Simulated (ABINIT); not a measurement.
# A GW run on Ag3SI (Pm-3m) in ABINIT, with inputs changed

What do changed inputs do to GW on Ag3SI (Pm-3m)?

Calculated with ABINIT 10.8.3; PBEsol and many-body steps on it, plane waves.

Report form: the programs' logs are mostly left out.

## Step 1: The structure

The structure is cubic, space group Pm-3m (No. 221). The conventional cell has a = 4.890 Å, b = 4.890 Å, c = 4.890 Å, α = 90.00°, β = 90.00°, γ = 90.00°. Ag has 2 S at 2.45 Å and 4 I at 3.46 Å and 8 Ag at 3.46 Å nearest. S has 6 Ag at 2.45 Å nearest. Nearest to I lie 12 Ag at 3.46 Å. Farther neighbours and most contacts between anions are not listed.

The cell and positions come from the Crystallography Open Database and are kept as given unless a step says otherwise. Spin-orbit coupling is left out unless a step names it.

## Step 2: Screening, 2×2×2 mesh, 112 bands, screening to 114.3 eV

This step: ABINIT 10.8.3; RPA screening on PBEsol, plane waves, norm-conserving pseudopotentials.

The RPA dielectric matrix is built and inverted for each q.

Input file run.abi:

```
acell 3*1.0 Angstrom
rprim 
  4.890000000000 0.000000000000 0.000000000000
  0.000000000000 4.890000000000 0.000000000000
  0.000000000000 0.000000000000 4.890000000000
ntypat 3
znucl 47 16 53
natom 5
typat 1 1 1 2 3
xred 
  0.500000000000 0.500000000000 0.000000000000
  0.000000000000 0.500000000000 0.500000000000
  0.500000000000 0.000000000000 0.500000000000
  0.500000000000 0.500000000000 0.500000000000
  0.000000000000 0.000000000000 0.000000000000
pp_dirpath "pseudos"
pseudos "Ag.upf, S.upf, I.upf"
ecut 37
ngkpt 2 2 2
nshiftk 1
shiftk 0 0 0
kptopt 1
chksymbreak 0
istwfk *1
occopt 1
irdwfk 1
optdriver 3
nband 112
ecuteps 4.2
inclvkb 2
awtr 1
symchi 1
indata_prefix "in"
outdata_prefix "out"
tmpdata_prefix "tmp"
```

Run with:

```sh
OMP_NUM_THREADS=1 mpirun -n 4 abinit run.abi > log
```

Run time: 60 s. Hardware: 4 MPI ranks of Intel Xeon Platinum 8175M at 2.50GHz (Skylake/Cascade Lake), shared host; peak memory 1.2 GiB; 4 min of CPU time.

Numbers from this step:

| Item | Value |
| --- | --- |
| ε∞ with local fields, on this mesh, along the program's q direction | 22.47 |
| the same without local fields | 24.07 |
| plasma frequency | 28.73 eV |
| plane waves in the screening matrix | 341 |

Local fields lower ε∞ by 7 %. On a Γ-centred mesh this coarse the value itself is usually too large, while a short band sum pulls it down.

## Step 3: Base

The self-energy is evaluated for the states that the input lists, and the levels follow from it, in one-shot runs by the linearised quasiparticle equation.

This step: G0W0 on PBEsol, plane waves, norm-conserving pseudopotentials.

run.abi: that of step 2 with these lines changed.

```diff
@@ -26,8 +26,17 @@
 irdwfk 1
-optdriver 3
+optdriver 4
 nband 112
+gwcalctyp 0
+ecutsigx 37
+symsigma 1
+nkptgw 2
+kptgw 
+  0.5000000000 0.5000000000 0.0000000000
+  0.0000000000 0.0000000000 0.0000000000
+bdgw 
+  34 37
+  33 38
 ecuteps 4.2
-inclvkb 2
-awtr 1
-symchi 1
+irdscr 1
+ppmodel 1
 indata_prefix "in"
```

Wall time 24 s (4 MPI ranks); peak memory 1.2 GiB; 97 s of CPU time.

This step gave:

```
G0W0 gap on the points computed              : 1.377 eV
starting gap on the mesh                     : 0.6743 eV
k of the valence top                         : 0.5, 0.5, 0
k of the conduction bottom                   : 0, 0, 0
Z at the valence top                         : 0.79
Z at the conduction bottom                   : 0.8
least direct G0W0 gap on the computed points : 1.599 eV
```

The gap on the mesh goes from 0.67 eV to 1.38 eV, a correction of +0.70 eV.

## Step 4: Exchange cutoff

run.abi: that of step 3 with these lines changed.

```diff
@@ -29,3 +29,3 @@
 gwcalctyp 0
-ecutsigx 37
+ecutsigx 11.1
 symsigma 1
```

Wall time 18 s (4 MPI ranks); peak memory 0.98 GiB; 72 s of CPU time.

This step gave:

* G0W0 gap on the points computed: 1.228 eV
* starting gap on the mesh: 0.6743 eV
* k of the valence top: 0.5, 0.5, 0
* k of the conduction bottom: 0.5, 0.5, 0
* Z at the valence top: 0.79
* Z at the conduction bottom: 0.81
* least direct G0W0 gap on the computed points: 1.228 eV

## Step 5: More bands than the file holds

run.abi: that of step 4 with these lines changed.

```diff
@@ -27,5 +27,5 @@
 optdriver 4
-nband 112
+nband 672
 gwcalctyp 0
-ecutsigx 11.1
+ecutsigx 37
 symsigma 1
```

The job ended after 5.7 s (4 MPI ranks; peak memory 0.21 GiB).

The run stopped with an error after 5.7 s.

The program's words: Number of bands stored WFK file is less than required. WFK mband: 246, self-energy nband: 672

The fault put into this input: more bands than the file holds.

## Step 6: Side by side

Times are wall times on 4 MPI ranks of Intel Xeon Platinum 8175M at 2.50GHz (Skylake/Cascade Lake), shared host, good to a factor of about two. A run's time includes the screening step that it read.

| run | mesh | bands | screening cutoff (eV) | DFT gap (eV) | gap on the mesh (eV) | direct (eV) | ε∞ used | time |
| --- | --- | --- | --- | --- | --- | --- | --- | --- |
| base | 2×2×2 | 112 | 114.3 | 0.674 | 1.377 | 1.599 | 22.47 | 85 s |
| exchange cutoff | 2×2×2 | 112 | 114.3 | 0.674 | 1.228 | 1.228 | 22.47 | 79 s |

## Step 7: What came out

```yaml
base: 1.377 eV
exchange_cutoff: 1.228 eV
known_limits: not at the basis limit; d shell near the gap, gap tends to lie low; no spin-orbit coupling; coarse k mesh
```

Exchange cutoff: −0.149 eV against base (keys changed: ecutsigx). Bands and cutoff are finite, so the gap is not at the basis limit. The miss can reach some tenths of an eV and take either sign; the mesh is an error of its own. In the G0W0 runs levels were corrected at 2 k points alone, so a gap called «on the mesh» is the least over those, and an edge elsewhere would be missed. The 2×2×2 mesh is coarse for this cell, which bears on the long-range parts of exchange and screening. A d shell, filled or nearly so, lies near the gap. One-shot GW converges very slowly in bands there, not always from below, and on a semilocal start the gap tends to come out low; starts rich in exact exchange can overshoot instead. The many-body steps are scalar-relativistic: spin-orbit coupling is not in them.

[Paths, hosts, dates, memory and timing lines, banners, echoed tables and standing remarks are left out of the program output.]

[Logs are printed without paths, hosts, clocks, repeated set-up lines and the standing remarks that a program may print on its own settings, such as how far it seeks lower states.]

[Runs of the session that timed out or met a known fault of the program may be left out.]

[Hosts, paths, dates, database ids (printed as entryN), source tags and the programs' standing remarks are cut or masked in the printed files.]

[G0W0 gaps are taken among the corrected bands and points alone; a level outside them can change the order at an edge.]

[Where the unnamed code stands beside ABINIT at settings called matched, ABINIT's density can come from a denser mesh and the files from another edition; pairs whose starting gaps differed by over 0.03 eV were left out, so agreement reads better than it is.]
